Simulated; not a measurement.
# ZnAu: phonon frequencies at X estimated from the elastic constants

I want a hand check on the phonon calculation for ZnAu in the CsCl structure, and a first guess of where a neutron scan should look for the modes at X. Elastic constants describe only long waves. If nothing beyond neighbouring planes is coupled, however, they also fix the frequencies at the zone boundary.

## The chain

Along [100], planes of Au and Zn alternate at the spacing $d=a/2$. For a wave in this direction each plane moves rigidly, so I have a linear chain with masses $M_1$ (Au) and $M_2$ (Zn). I keep one spring $K$ per primitive cell between neighbouring planes and drop all others. This is the approximation on trial. The equations of motion give

$$\omega^2=K\left(\frac1{M_1}+\frac1{M_2}\right)\pm K\sqrt{\left(\frac1{M_1}+\frac1{M_2}\right)^2-\frac{4\sin^2 qd}{M_1M_2}} .$$

A uniform strain $\varepsilon$ stretches each spring by $\varepsilon d$. The force $K\varepsilon d$ acts on the area $v/2d$, where $v$ is the cell volume, so

$$C=\frac{2Kd^2}{v},\qquad K=\frac{Cv}{2d^2}.$$

Every atom sits at a centre of inversion, so the strain causes no internal shift. The modulus $C$ is $C_{11}$ for longitudinal and $C_{44}$ for transverse waves; $C_{12}$ does not enter.

At X, $q=\pi/2d$ and one sublattice rests: $\omega=\sqrt{2K/M_1}$ or $\sqrt{2K/M_2}$. At the zone centre the optical mode has $\omega=\sqrt{2K(1/M_1+1/M_2)}$.

| quantity | symbol | value | unit | origin |
| --- | --- | --- | --- | --- |
| elastic constant C₁₁, ions relaxed, 0 K | $C_{11}$ | 148.3 | GPa | computed [1] |
| elastic constant C₁₂, ions relaxed, 0 K | $C_{12}$ | 140.3 | GPa | computed [1] |
| elastic constant C₄₄, ions relaxed, 0 K | $C_{44}$ | 56.72 | GPa | computed [1] |
| cubic lattice constant | $a$ | 3.1283 | Å | computed [1] |
| mass of Au | $M_1$ | 196.97 | u | tabulated atomic mass (natural abundance) |
| mass of Zn | $M_2$ | 65.380 | u | tabulated atomic mass (natural abundance) |

[1] Computed: unnamed code, DFT PBEsol, scalar-relativistic, plane waves, PAW.

Constants: $u$ = 1.6605×10⁻²⁷ kg; $c$ = 2.9979×10⁸ m/s.

## Numbers

The geometry comes first:

$$d=\frac{3.1283}{2}=1.564\ \text{Å},\qquad v=3.1283^3=30.61\ \text{Å}^3 .$$

With $C_L=C_{11}=148.3$ GPa, the sound velocity is

$$v_L=\sqrt{\frac{C_Lv}{(M_1+M_2)u}}=\sqrt{\frac{148.3\times10^{9}\times30.61\times10^{-30}}{(196.97+65.380)\times1.6605\times10^{-27}}}=3228\ \text{m/s}.$$

The chain gives the same slope: for small $q$ its lower branch becomes $\omega^2=2Kd^2q^2/(M_1+M_2)$, which is $C_Lq^2/\rho$.

The two springs are

$$K_L=\frac{148.3\times10^{9}\times30.61\times10^{-30}}{2(1.564\times10^{-10})^2}=92.79\ \text{N/m},$$

$$K_T=\frac{56.72\times10^{9}\times30.61\times10^{-30}}{2(1.564\times10^{-10})^2}=35.49\ \text{N/m}.$$

These already count against the model. At the zone centre the two sublattices move rigidly against each other, and in a cubic metal the restoring force is the same in every direction. With neighbouring planes only, that requires $K_L=K_T$, hence $C_{11}=C_{44}$. The elastic constants are far from this, so more distant planes must matter. I carry on to see how much.

Dividing $\omega$ by $2\pi c$, with $c=2.9979\times10^{10}$ cm/s, gives wavenumbers. The longitudinal modes at X are

$$\tilde\nu_{LA}=\frac{1}{2\pi c}\sqrt{\frac{2\times92.79}{196.97\times1.6605\times10^{-27}}}=126.5\ \text{cm}^{-1},$$

$$\tilde\nu_{LO}=\frac{1}{2\pi c}\sqrt{\frac{2\times92.79}{65.380\times1.6605\times10^{-27}}}=219.5\ \text{cm}^{-1}.$$

The longitudinal optical mode at the zone centre is

$$\tilde\nu_0=\frac{1}{2\pi c}\sqrt{\frac{2\times92.79\,(1/196.97+1/65.380)}{1.6605\times10^{-27}}}=253.3\ \text{cm}^{-1},$$

and the lower transverse mode at X is

$$\tilde\nu_{TA}=\frac{1}{2\pi c}\sqrt{\frac{2\times35.49}{196.97\times1.6605\times10^{-27}}}=78.21\ \text{cm}^{-1}.$$

## Against the full calculation

The reference is a linear-response phonon calculation with the same functional, done directly at X and at the zone centre, not interpolated. Transverse modes come in pairs, so the two single frequencies in the next table are the longitudinal ones.

All computed frequencies at X (computed: unnamed code, DFT PBEsol, scalar-relativistic, plane waves, PAW):

| mode | frequency (cm⁻¹) |
| --- | --- |
| 1 | 59.01 |
| 2 | 59.01 |
| 3 | 101.7 |
| 4 | 128.3 |
| 5 | 128.3 |
| 6 | 168.8 |

| quantity | estimate | reference | unit | estimate less reference |
| --- | --- | --- | --- | --- |
| lower longitudinal mode at X, against the phonon calculation at that wavevector | 126.5 | 101.7 (a) | cm⁻¹ | +24.8 (+24 %) |
| upper longitudinal mode at X, against the phonon calculation at that wavevector | 219.5 | 168.8 (a) | cm⁻¹ | +50.7 (+30 %) |
| longitudinal optical mode at the zone centre, against the phonon calculation at that wavevector | 253.3 | 143.8 (a) | cm⁻¹ | +110 (+76 %) |
| lower transverse mode at X, against the phonon calculation at that wavevector | 78.21 | 59.01 (a) | cm⁻¹ | +19.2 (+33 %) |

(a) Full calculation, as in [1].

The elastic constants and phonons come from separate runs. Starting structures of one or more of them came from the Crystallography Open Database.

The runs behind the computed values (settings):

| task | program | k mesh | q mesh or supercell | cutoff | occupations | volume an atom (Å³) | gap on the mesh (eV) |
| --- | --- | --- | --- | --- | --- | --- | --- |
| elastic | unnamed code | 24×24×24 | none | 420 eV | methfessel-paxton 0.25 eV | 15.308 | none |
| phonons by linear response | unnamed code | 16×16×16 | 2×2×2 | 420 eV | methfessel-paxton 0.2 eV | 15.303 | none |

All four estimates are too high. Since $\omega\propto\sqrt C$, an error of a few per cent in an elastic constant moves a frequency by half as much, which is far too little to explain the misses.

## Where the stiffness sits

I add springs $A$ between successive Au planes and $B$ between successive Zn planes. At X successive like planes move oppositely, so the Au mode feels $K+2A$ in place of $K$, and the Zn mode $K+2B$. The zone-centre mode feels $K$ alone. Under strain these springs stretch by $2\varepsilon d$, and the elastic constant measures $K+2A+2B$.

Scaling $K_L$ by the squared ratio of computed to estimated frequency gives, in round numbers, 60 N/m for the Au mode, 55 for the Zn mode and 30 at the zone centre. Hence $K\approx30$, $2A\approx30$ and $2B\approx25$ N/m. Together they make 85 N/m, against about 93 from $C_{11}$. Second-plane springs therefore explain most of the longitudinal misses: the elastic constant counts Zn–Zn stiffness that the Au mode never feels, and the reverse. Giving the upper mode to Au instead would make the sum about 1.7 times $K_L$, so the assignment by mass stands.

The transverse case differs. The same scaling gives about 20 N/m for Au and 32 for Zn, with 30 again at the zone centre. The sum is 22 N/m against 35 from $C_{44}$, so second planes do not close the gap. A third-plane spring counts ninefold in the elastic constant and once in each of these modes, so one of less than 2 N/m would suffice. That this is the cause is my conjecture; planes still further out could do the same.

## Use in an experiment

The elastic constants alone put the lower longitudinal mode at X near 130 cm⁻¹, the upper near 220 and the lower transverse mode near 80. The computed modes lie roughly a fifth to a quarter below the estimates. For a neutron scan I would start at the estimate and search downward by about a third, a use that can bear this error. Assigning close-lying peaks or fitting interatomic forces cannot, and there I would use the full calculation.

The scan along [100] would also miss this crystal's weak point. The difference $C_{11}-C_{12}$ is only 8.0 GPa, which marks a soft shear wave along [110] that this chain does not contain.

Wall times in the study that this comes from, which may hold more runs than are used here (PBEsol, ZnAu, 2 atoms, cutoff 420 eV), all on 4 threads of Arm Neoverse V2, shared host:

| run | k-mesh | q-mesh | runs | wall time |
| --- | --- | --- | --- | --- |
| cell relaxation | 24×24×24 | – | 1 | 19 s |
| elastic constants | 24×24×24 | – | 1 | 55 s |
| cell relaxation | 16×16×16 | – | 3 | 3.2 to 7.3 s each |
| cell relaxation | 12×12×12 | – | 1 | 3.9 s |
| cell relaxation (altered settings) | 12×12×12 | – | 1 | 3.9 s |
| cell relaxation (altered settings) | 16×16×16 | – | 1 | 6.8 s |
| DFPT phonons | 16×16×16 | 2×2×2 | 1 | 84 s |
